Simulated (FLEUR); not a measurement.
Entries from a set of simulations; values are calculated unless marked as measured.

### EuO: parallel and opposed starts

Symmetry: Fm-3m, No. 225, cubic system. The conventional cell has a = 5.144 Å, b = 5.144 Å, c = 5.144 Å, α = 90.00°, β = 90.00°, γ = 90.00°. Nearest to Eu lie 6 O at 2.57 Å. Nearest to O lie 6 Eu at 2.57 Å. Farther neighbours and most contacts between anions are not listed.

- method: LDA (VWN) with U = 6.7 eV, J = 0.7 eV on Eu f; all-electron FLAPW, Dirac cores, scalar-relativistic bands (and 1 further level or step)
- program: FLEUR MaX-R8.1
- settings of one run: kmax 3.6 1/bohr, gmax 10.8 1/bohr, muffin tin radii Eu: 2.8, O: 1.71 bohr, lmax Eu: [10, 8], O: [6, 4], hist occupations, smearing width 0.05 eV, mixer Anderson, mixing 0.05, max iterations 130, stop 0.0001 me/bohr³, collinear spin, 8×8×8 k-mesh, double counting FLL, mesh matched on, seeded occupations whole cubic f orbitals, Hund's first rule, starting moments 7 0 μB
- cost: 3 runs, 6.7 min in all on 4 MPI ranks of Arm Neoverse N1, shared host (the runs of this entry)
- notes: The run is spin-polarised, with a total moment of 7.00 μB a cell. Only 2 starts were tried; other patterns of signs, canted and longer-period orders were not.
- lowest state found: ferromagnetic (initial ferro +)
- largest site spin moment: 6.94 μB
- next finished state: antiferromagnetic, 22.3 meV a seeded atom higher
- orbital moment on the atom of largest spin, along its spin (spin–orbit run): -0.0325 μB
- spin plus orbital moment: Eu 6.90 μB

The lowest state found is ferromagnetic, reached from the start ferro +, with moments up to 6.94 μB. The next finished state costs 22 meV a seeded atom.

[Hosts, paths, dates, database ids (printed as entryN), source tags and the programs' standing remarks are cut or masked in the printed files.]

[Where a cell is said to come from a database of computed structures, the database is the Materials Project.]
